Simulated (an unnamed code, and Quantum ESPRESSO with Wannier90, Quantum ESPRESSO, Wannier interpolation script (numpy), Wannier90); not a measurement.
## Do two codes agree on the Hall response of Fe4N?

Aim: run one cell of Fe4N through two programs and see how far the Hall conductivities agree.

Main program and level: unnamed code, and Quantum ESPRESSO with Wannier90; PBE, plane waves, spinors with spin–orbit coupling; Wannier interpolation.

## (1) Starting point

The structure is cubic, space group Pm-3m (No. 221). Conventional cell: a = 3.674 Å, b = 3.674 Å, c = 3.674 Å, α = 90.00°, β = 90.00°, γ = 90.00°. Fe has 2 N at 1.84 Å nearest. Nearest to Fe lie 12 Fe at 2.60 Å. Nearest to N lie 6 Fe at 1.84 Å. Farther neighbours and most contacts between anions are not listed.

Coordinates:

```cif
data_structure
_symmetry_space_group_name_H-M 'P 1'
_symmetry_Int_Tables_number 1
_cell_length_a 3.6737
_cell_length_b 3.6737
_cell_length_c 3.6737
_cell_angle_alpha 90.000
_cell_angle_beta 90.000
_cell_angle_gamma 90.000
_cell_volume 49.58
loop_
_atom_site_label
_atom_site_type_symbol
_atom_site_fract_x
_atom_site_fract_y
_atom_site_fract_z
_atom_site_occupancy
Fe1 Fe 0.00000 0.50000 0.50000 1
Fe2 Fe 0.50000 0.50000 0.00000 1
Fe3 Fe 0.50000 0.00000 0.50000 1
Fe4 Fe 0.00000 0.00000 0.00000 1
N5 N 0.50000 0.50000 0.50000 1
```

The cell is taken from the Materials Project. The cell comes from a database of computed structures and need not be a phase that has been made.

## (2) The state with spin–orbit coupling, the unnamed code

Without spin–orbit coupling the anomalous Hall conductivity of a collinear magnet vanishes, so the run uses two-component states. It also sets the energy scale for the windows of the Wannier step. With the coupling on, the direction of the moments lowers the symmetry and decides which components may be finite. A path through the zone is solved too, as a test for the model.

Starting order: parallel moments, majority spin along (0.71, 0.71, 0.00).

input.yaml reads:

```yaml
crystal:
  lattice:
    - [3.673673, 0.0, 0.0]
    - [0.0, 3.673673, 0.0]
    - [0.0, 0.0, 3.673673]
  atoms:
    - { symbol: Fe, position: [0.0, 0.5, 0.5], spin: 2.8, spin_axis: [0.70710678, 0.70710678, 0.0] }
    - { symbol: Fe, position: [0.5, 0.5, 0.0], spin: 2.8, spin_axis: [0.70710678, 0.70710678, 0.0] }
    - { symbol: Fe, position: [0.5, 0.0, 0.5], spin: 2.8, spin_axis: [0.70710678, 0.70710678, 0.0] }
    - { symbol: Fe, position: [0.0, 0.0, 0.0], spin: 2.8, spin_axis: [0.70710678, 0.70710678, 0.0] }
    - { symbol: "N", position: [0.5, 0.5, 0.5] }
kpoints:
  mp_grid: { grid: [6, 6, 6] }
  band_path:
    path:
      - [0.0, 0.0, 0.0]
      - [0.0, 0.5, 0.0]
      - [0.5, 0.5, 0.0]
      - [0.0, 0.0, 0.0]
      - [0.5, 0.5, 0.5]
      - [0.0, 0.5, 0.0]
    npoints: 15
scf:
  occupations: { method: fermi_dirac, width: 0.05 }
  n_extra_bands: 45
  max_iter: 120
  lower_state_search: "off"
hamiltonian:
  xc: pbe
  pseudopotentials: { kind: nc_fr }
magnetization:
  noncollinear: true
  spin_orbit: true
basis:
  ecutwfc: 980.0
output:
  write_bands: true
  eigenvalues: true
checkpoint:
  write: ck
```

Launch:

```console
dft run input.yaml --threads 4 --pin off --max-ram 16384MiB --backend cpu --events-out ev --progress --plain --runs-dir out
```

Numbers of over 12 decimals in the logs are rounded to 6 here.

Output:

```text
Warning: basis.ecutwfc = 980 eV is below the records' recommended 1224.512381 eV, and the density's cutoff is lower with it unless basis.ecutrho_ratio is high enough to keep the records' density cutoff: compare with a run at a higher cutoff
scf.n_extra_bands = 45 over 69 filled bands (N_el = 69.0): the run solves 114 bands
Engine: dft, aarch64-unknown-linux-gnu
Pseudopotentials: kind: nc_fr
[...]
k-point 0: bands = [... 65 lower, 18.4835, 18.5382, 18.5645, 18.5888, 19.2767, 19.2779, 20.9077, 20.9159, ... 41 higher]
  k-point 1: bands = [... 65 lower, 18.3786, 18.4652, 18.6945, 18.6956, 19.2913, 19.3790, 20.7290, 20.7443, ... 41 higher]
  k-point 2: bands = [... 65 lower, 18.3800, 18.4601, 19.0051, 19.0200, 19.0900, 19.2836, 19.9276, 19.9286, ... 41 higher]
  k-point 51: bands = [... 65 lower, 18.3739, 18.3759, 18.4722, 18.4951, 18.5153, 18.8545, 18.8568, 20.6106, ... 41 higher]
[key lines of the parts left out:]
SCF converged after 15 iterations
Magnetization: |M| = 9.2901 μB,  M = (+6.5691, +6.5691, +0.0000) μB
Free energy (F): -13922.382389 eV
Fermi energy:    19.103742 eV
```

It took 2.7 min on 4 threads of Arm Neoverse V1, shared host; peak memory 1.9 GiB; 11 min of CPU time.

Read from the output:

```
Fermi energy  : 19.10 eV
magnetization : 9.290 μB
```

The run ends ferromagnetic, in the typed pattern.

The cutoff lies under the one recommended for these potentials, to save time; total energies need not be converged at it.

## (3) Overlaps and projections

Hall sums need up to millions of k-points, far too many to solve directly. Wannier functions carry the Hamiltonian from a coarse mesh to any point. States in the frozen window are kept exactly on the mesh, and the wide outer window gives the s and p orbitals states to project on.

Trial orbitals: Fe 4s, Fe 4p, Fe 3d, N 2s and N 2p (80 spinor functions). The windows are counted from the Fermi energy of the run before: outer to 48.0 eV above it, frozen to 3.0 eV.

input.yaml, the sections that differ from step 2:

```yaml
kpoints:
  mp_grid: { grid: [6, 6, 6] }
checkpoint:
  read: ck
  post_process_only: true
output:
  wannier:
    kmesh: [4, 4, 4]
    projections:
      - { species: Fe, l: s, shell: 4 }
      - { species: Fe, l: p, shell: 4 }
      - { species: Fe, l: d, shell: 3 }
      - { species: "N", l: s, shell: 2 }
      - { species: "N", l: p, shell: 2 }
    seedname: w
    disentanglement:
      window: [0.55, 67.1]
      frozen_window: [0.55, 22.1]
      conv_tol: 1.0e-07
      mix: 0.5
    minimise: true
    stability_check: false
    conv_tol: 1.0e-05
    max_iter: 1500
    write_tb: true
    ahc: { kmesh: [12, 12, 12], sigma_tolerance_s_per_cm: 25.0 }
# crystal, scf, hamiltonian, magnetization, basis: as in step 2
```

Output:

```text
[...]
Fe: the file doesn't list 4p, so it is added from the neutral free atom
[...]
Crystal: 5 atoms, lattice volume = 49.579 Å³
Basis set: ecut = 980 eV, 3407 PW (Γ)
Bands: 114, of which v1, the nominal top of the filled ones, is band 69 counted from 1 (68 counted from 0)
Symmetry: 4 space group operations + 4 with time reversal
[...]
k-points: 52 of 216 (time reversal used)
[...]
k-point 1: bands = [... 65 lower, 18.3786, 18.4652, 18.6945, 18.6956, 19.2913, 19.3790, 20.7290, 20.7443, ... 41 higher]
  k-point 2: bands = [... 65 lower, 18.3800, 18.4601, 19.0051, 19.0200, 19.0900, 19.2836, 19.9276, 19.9286, ... 41 higher]
  k-point 51: bands = [... 65 lower, 18.3739, 18.3759, 18.4722, 18.4951, 18.5153, 18.8545, 18.8568, 20.6106, ... 41 higher]
Wannier search: line search 1 of at most 1500: gauge-dependent spread (as the search counts it) 31.3856413 Å², largest recent change 8.2e0 Å² against conv_tol 1.0e-5 Å², 0 stops escaped
[key lines of the parts left out:]
Magnetization: |M| = 9.2901 μB,  M = (+6.5691, +6.5691, -0.0000) μB
Free energy (F): -13922.382389 eV
Fermi energy:    19.103742 eV
```

Wall time 14 min (4 threads); peak memory 1.9 GiB; 56 min of CPU time.

Numbers from this step:

* gauge-invariant spread: 42.97 Å²
* total spread: 70.00 Å²
* line searches of the spread: 50
* subspace iterations: 117

The run warns that some states missed the solver's threshold; the test on the path below shows whether that reached the model.

## (4) Berry-phase sums

Now the model is summed over the zone. Several meshes show the convergence; the finer ones use the symmetry of the state to skip equivalent points.

A script picks the subspace from the projections, lowers the spread by a short descent, and takes spin and orbital operators from the orthonormalised projections. Pairs of states closer than 0.02 eV are damped in the spin and orbital sums (the key broadening serves the optics alone). Meshes are rounded to multiples of the Wannier mesh, and the results are averaged over the point group, which imposes its zeros and equalities. The tops of the windows are set anew from the energies on the Wannier mesh. Vectors are given as (σ_yz, σ_zx, σ_xy). The axis is that of the majority spin, which the programs print as a positive magnetization (up less down electrons); the magnetic moment of electrons points against their spin, so papers that count along it give the other sign.

berry.in reads:

```
seed = w
model = projections
fermi_energy = 19.10374
temperature = 300
threads = 4
electrons = 37
moments = 1.472 1.471 0.000  1.471 1.471 -0.000  1.471 1.472 0.000  2.001 2.001 0.000  0.605 0.605 0.000
meshes = 16 16 16  32 32 32  48 48 48
reduce_mesh = true
outer_window = 0.55 66.87
frozen_window = 0.55 22.10
subspace_iterations = 15
spread_steps = 150
start = atomic
broadening = 0.2
plane = -0.5 -0.0 -0.5  1 0 0  0 0 1
plane_points = 61
node_window = 0.2
node_mesh = 10
tight_binding_limit = true
bands_file = bands.tsv
path = 0 0 0  0 0.5 0  0.5 0.5 0  0 0 0  0.5 0.5 0.5  0 0.5 0
check_window = 1.5
```

Launch:

```console
python berry.py berry.in
```

Output:

```text
Wannier interpolation of Berry-phase quantities

 bands 178, functions 80, k-points 64 (4 4 4), neighbours 6
 states in the outer window: 139 to 145; frozen: 48 to 51
 subspace: Omega_I = 43.2914 A^2 after 15 iterations; least singular value of the projections 6.94e-02; spread descent 44 steps; share on the trial orbitals 0.9899
 total spread 70.9762 A^2
   n      centre (A)                     spread (A^2)
   1    0.0000    1.8368    1.8368     1.3894
   2    0.0000    1.8368    1.8368     1.3894
   3    1.8368    1.8368    0.0000     1.3692
   4    1.8368    1.8368    0.0000     1.3692
   5    1.8368    0.0000    1.8368     1.3894
   6    1.8368    0.0000    1.8368     1.3894
[...]
sums are averaged over 8 operations of the point group (4 with time reversal)
 Fermi level of the model for 37 electrons at 300 K: 19.1172 eV (+13 meV from the typed one)

 bands on the path within 1.5 eV of the Fermi level: miss against the run's own, r.m.s. 4.8 meV, largest 53 meV (2378 levels)
 model ready after 70 s

 anomalous Hall conductivity at the Fermi level (S/cm)
   mesh            T = 0: yz          zx          xy    |  T: yz          zx          xy       seconds   points summed
   16   16   16       -887.6      -887.6         0.0  |     -1050.1     -1050.1         0.0      21.6      4096
   32   32   32       -891.0      -891.0         0.0  |     -1561.5     -1561.5         0.0      36.1      6720
   48   48   48      -1058.4     -1058.4         0.0  |     -1133.7     -1133.7         0.0     101.5     19264
 mesh 16 16 16: spin Hall z:xy x:yz y:zx    -128.0     -57.3    -130.9; orbital    2503.3    2460.5    2412.8; Nernst  -4.231  -4.231   0.000
 mesh 32 32 32: spin Hall z:xy x:yz y:zx    -116.5     -43.8     -68.7; orbital    2508.5    2478.0    2476.4; Nernst  -7.048  -7.048   0.000
 mesh 48 48 48: spin Hall z:xy x:yz y:zx     -96.3     -52.4     -74.0; orbital    2473.1    2448.0    2438.5; Nernst  -2.067  -2.067   0.000
 without the off-diagonal position elements, mesh 32 32 32, at T:     -1561.4     -1561.4         0.0
 largest part removed by the averaging on the shifted mesh 16 16 16 (noise of model and mesh): ahc 36, shc 86, ohc 225

 at the Fermi level, T = 300 K: states below 37.000, density of states 6.841 /eV a cell
 anomalous Nernst conductivity yz zx xy (A/(m K)):    -2.067    -2.067     0.000
 plasma energies xx yy zz (eV):    4.142    4.142    4.139
 spin moment of the model (muB):    6.615    6.615    0.000
 orbital moment about the atoms (muB):   0.1903   0.1903   0.0000
 spin Hall conductivity ((hbar/e) S/cm); rows current, columns field
   x         0.0        0.0      -88.6
             0.0        0.0      -52.4
            93.0       74.0        0.0
   y         0.0        0.0       52.4
             0.0        0.0       88.6
           -74.0      -93.0        0.0
   z        40.4      -96.3        0.0
            96.3      -40.4        0.0
             0.0        0.0        0.0
 orbital (atom-centred) Hall conductivity ((hbar/e) S/cm); rows current, columns field
   x         0.0        0.0      -21.0
             0.0        0.0     2448.0
            -5.2    -2438.5        0.0
   y         0.0        0.0    -2448.0
             0.0        0.0       21.0
          2438.5        5.2        0.0
   z        24.6     2473.1        0.0
         -2473.1      -24.6        0.0
             0.0        0.0        0.0
[...]
curvature map on 61 x 61 points: largest |Omega| x y z (A^2)     4344.4      192.8     3082.0

 touching points of neighbouring bands within 0.2 eV: 40 found (35 s; the search isn't exhaustive)
    k (fractional)              lower band  E-EF (eV)  Chern number
   0.0110   0.0110   0.0000       38       0.161 line or unresolved
  -0.2815  -0.2815   0.4085       38       0.025       +1
  -0.1604  -0.1604  -0.2380       37       0.038 line or unresolved
   0.2192   0.2192   0.2228       36       0.065 line or unresolved
  -0.1402  -0.2362   0.1868       37       0.037 line or unresolved
  -0.2362  -0.1402   0.1868       37       0.037 line or unresolved
   0.1263  -0.1263  -0.1445       38       0.180 line or unresolved
  -0.1263   0.1263  -0.1445       38       0.180 line or unresolved
   0.2114   0.2114  -0.1611       36       0.053 line or unresolved
  -0.3275  -0.0688   0.2573       38       0.058 line or unresolved
  -0.0688  -0.3275   0.2573       38       0.058 line or unresolved
  -0.2837   0.2147  -0.1626       37       0.069 line or unresolved
   0.2147  -0.2837  -0.1626       37       0.069 line or unresolved
  -0.1460   0.1460  -0.0887       38       0.181 line or unresolved
   0.1460  -0.1460  -0.0887       38       0.181 line or unresolved
  -0.2079   0.2079   0.2227       36       0.063 line or unresolved
   0.2079  -0.2079   0.2227       36       0.063 line or unresolved
  -0.2137   0.2137  -0.1683       36       0.058 line or unresolved
   0.2137  -0.2137  -0.1683       36       0.058 line or unresolved
  -0.3040   0.3040   0.1383       37       0.114 line or unresolved
   0.3040  -0.3040   0.1383       37       0.114 line or unresolved
  -0.2960  -0.1532   0.1415       38       0.071 line or unresolved
  -0.1532  -0.2960   0.1415       38       0.071 line or unresolved
  -0.2700   0.1370  -0.2318       37       0.058 line or unresolved
   0.1370  -0.2700  -0.2318       37       0.058 line or unresolved
   0.2010   0.0966   0.3311       37       0.054 line or unresolved
   0.0966   0.2010   0.3311       37       0.054 line or unresolved
  -0.1376  -0.1376   0.3546       37       0.094 line or unresolved
   0.3195   0.0164   0.3571       36      -0.079 line or unresolved
   0.0164   0.3195   0.3571       36      -0.079 line or unresolved
   0.1302  -0.4894  -0.5000       37       0.018 line or unresolved
  -0.4894   0.1302  -0.5000       37       0.018 line or unresolved
   0.2809  -0.2809   0.0960       37       0.041 line or unresolved
  -0.2809   0.2809   0.0960       37       0.041 line or unresolved
  -0.2698  -0.2698   0.1046       37       0.046 line or unresolved
   0.1575   0.1575   0.0000       38       0.169 line or unresolved
  -0.4216   0.4216  -0.1586       37       0.018 line or unresolved
   0.4216  -0.4216  -0.1586       37       0.018 line or unresolved
   0.1402   0.2362  -0.1868       37       0.037 line or unresolved
   0.2362   0.1402  -0.1868       37       0.037 line or unresolved

 done after 316 s
```

It took 5.3 min on 4 threads; peak memory 1 GiB.

The model follows the run's bands within 1.5 eV of the Fermi energy to 4.8 meV r.m.s. and 53 meV at worst, inside the 50 and 400 meV that were set as limits.

On the meshes from coarse to fine the Hall conductivity along the spin axis at 300 K reads -1485, -2208 and -1603 S/cm. The last step changes it by about 38 %, so the sum is not converged.

T = 300 K, mesh [48, 48, 48]. Anomalous Hall conductivity, yz = zx against shift of the Fermi energy, zero at the neutral filling:

```csv
shift of the Fermi energy (eV),"anomalous Hall conductivity, yz = zx (S/cm)"
-1.50,-270
-1.35,-842
-1.20,-150
-1.05,-79.7
-0.95,-332
-0.80,-293
-0.65,-534
-0.50,-127
-0.35,-244
-0.20,-622
-0.05,-1220
0.00,-1134
0.05,-1006
0.20,-796
0.35,-569
0.50,-612
0.65,-691
0.80,-515
0.95,-626
1.05,-474
1.20,4.4
1.35,-904
1.50,-244
```

## (5) The state with spin–orbit coupling, Quantum ESPRESSO

The second program starts from the same cell and the same pattern of moments (typed as fractions of the valence charge, somewhat larger).

Starting order: parallel moments, majority spin along (0.71, 0.71, 0.00).

scf.in reads:

```
&control
  calculation = 'scf', prefix = 'w', outdir = './tmp', pseudo_dir = './pseudo'
/
&system
  ibrav = 0, nat = 5, ntyp = 2
  ecutwfc = 77
  occupations = 'smearing', smearing = 'fd', degauss = 0.003675
  nbnd = 115
  noncolin = .true., lspinorb = .true.
  starting_magnetization(1) = 0.263, angle1(1) = 90.0000, angle2(1) = 45.0000
/
&electrons
  conv_thr = 1e-09, mixing_beta = 0.4, mixing_mode = 'plain', electron_maxstep = 100
/
CELL_PARAMETERS angstrom
 3.67367300 0.00000000 0.00000000
 0.00000000 3.67367300 0.00000000
 0.00000000 0.00000000 3.67367300
ATOMIC_SPECIES
 Fe 1.0 Fe.upf
 N 1.0 N.upf
ATOMIC_POSITIONS crystal
 Fe 0.00000000 0.50000000 0.50000000
 Fe 0.50000000 0.50000000 0.00000000
 Fe 0.50000000 0.00000000 0.50000000
 Fe 0.00000000 0.00000000 0.00000000
 N 0.50000000 0.50000000 0.50000000
K_POINTS automatic
 6 6 6 0 0 0
```

Launch:

```console
OMP_NUM_THREADS=1 mpirun -n 4 pw.x -nk 4 -in scf.in > scf.out
```

Output:

```text
[excerpt: banner, timings and solver notes left out]
Program PWSCF v.7.5 starts
     bravais-lattice index     =            0
     lattice parameter (alat)  =       6.9422  a.u.
     unit-cell volume          =     334.5785 (a.u.)^3
     number of atoms/cell      =            5
     number of atomic types    =            2
     number of electrons       =        69.00
     number of Kohn-Sham states=          115
[...]
Called by *egterg:
     Called by h_psi:
     General routines
     Parallel routines
=------------------------------------------------------------------------------=
   JOB DONE.
=------------------------------------------------------------------------------=
=------------------------------------------------------------------------------=
   JOB DONE.
=------------------------------------------------------------------------------=
[key lines of the parts left out:]
total magnetization       =     6.58     6.58    -0.00 Bohr mag/cell
!    total energy              =   -1023.31088681 Ry
the Fermi energy is    19.1060 ev
convergence has been achieved in  18 iterations
```

This step gave:

```
Fermi energy           : 19.11 eV
magnetization          : 6.58, 6.58, 0 μB
absolute magnetization : 9.68 μB
```

The run ends ferromagnetic, in the typed pattern.

## (6) States on the Wannier mesh

This interface needs every point of a uniform mesh, without symmetry, and many empty states for the outer window.

nscf.in reads:

```
&control
  calculation = 'nscf', prefix = 'w', outdir = './tmp', pseudo_dir = './pseudo', verbosity = 'low'
/
&system
  ibrav = 0, nat = 5, ntyp = 2
  ecutwfc = 77
  occupations = 'smearing', smearing = 'fd', degauss = 0.003675
  nbnd = 194
  noncolin = .true., lspinorb = .true.
  starting_magnetization(1) = 0.263, angle1(1) = 90.0000, angle2(1) = 45.0000
  nosym = .true., noinv = .true.
/
&electrons
  conv_thr = 1e-09, mixing_beta = 0.4, mixing_mode = 'plain', electron_maxstep = 100, diago_full_acc = .true.
/
CELL_PARAMETERS angstrom
 3.67367300 0.00000000 0.00000000
 0.00000000 3.67367300 0.00000000
 0.00000000 0.00000000 3.67367300
ATOMIC_SPECIES
 Fe 1.0 Fe.upf
 N 1.0 N.upf
ATOMIC_POSITIONS crystal
 Fe 0.00000000 0.50000000 0.50000000
 Fe 0.50000000 0.50000000 0.00000000
 Fe 0.50000000 0.00000000 0.50000000
 Fe 0.00000000 0.00000000 0.00000000
 N 0.50000000 0.50000000 0.50000000
K_POINTS crystal
64
 0.0000000000 0.0000000000 0.0000000000 0.01562500
 0.0000000000 0.0000000000 0.2500000000 0.01562500
 0.0000000000 0.0000000000 0.5000000000 0.01562500
 ... (the rest of the uniform mesh)
```

Launch:

```console
OMP_NUM_THREADS=1 mpirun -n 4 pw.x -nk 4 -in nscf.in > nscf.out
```

Output:

```text
[excerpt: banner, timings and solver notes left out]
[banner, memory and clock lines left out]
     bravais-lattice index     =            0
     lattice parameter (alat)  =       6.9422  a.u.
     unit-cell volume          =     334.5785 (a.u.)^3
     number of atoms/cell      =            5
     number of atomic types    =            2
     number of electrons       =        69.00
     number of Kohn-Sham states=          194
     kinetic-energy cutoff     =      77.0000  Ry
     charge density cutoff     =     308.0000  Ry
[...]
61.5412  62.0677  63.6289  63.6706  64.1248  64.1685  64.8476  65.3802
    65.5142  65.6681  65.7274  65.8978  66.3839  66.3991  66.4193  66.4395
    66.8488  66.8850  69.4363  69.7867  69.9684  69.9798  70.4114  70.4205
    71.0743  71.0960  71.4261  71.5485  71.9078  71.9217  71.9312  72.4325
    72.8656  72.8725
     the Fermi energy is    19.0966 ev
     (compare with:    19.1060 eV, computed in scf)
     XML data file, pseudopotentials, collected wavefunctions
```

Hardware: 4 MPI ranks.

(Part 1 of 2 ends here.)

[Logs and program files are shortened in this print: banners, set-up blocks, solver, clock and traceback lines can be left out without a mark of their own.]

[Logs are printed without paths, hosts, clocks, repeated set-up lines and the standing remarks that a program may print on its own settings, such as how far it seeks lower states.]

[Hosts, paths, dates, database ids (printed as entryN), source tags and the programs' standing remarks are cut or masked in the printed files.]

[Where a cell is said to come from a database of computed structures, the database is the Materials Project.]

[Lattice constants of own cells that a recipe calls measured were typed without a cited source.]
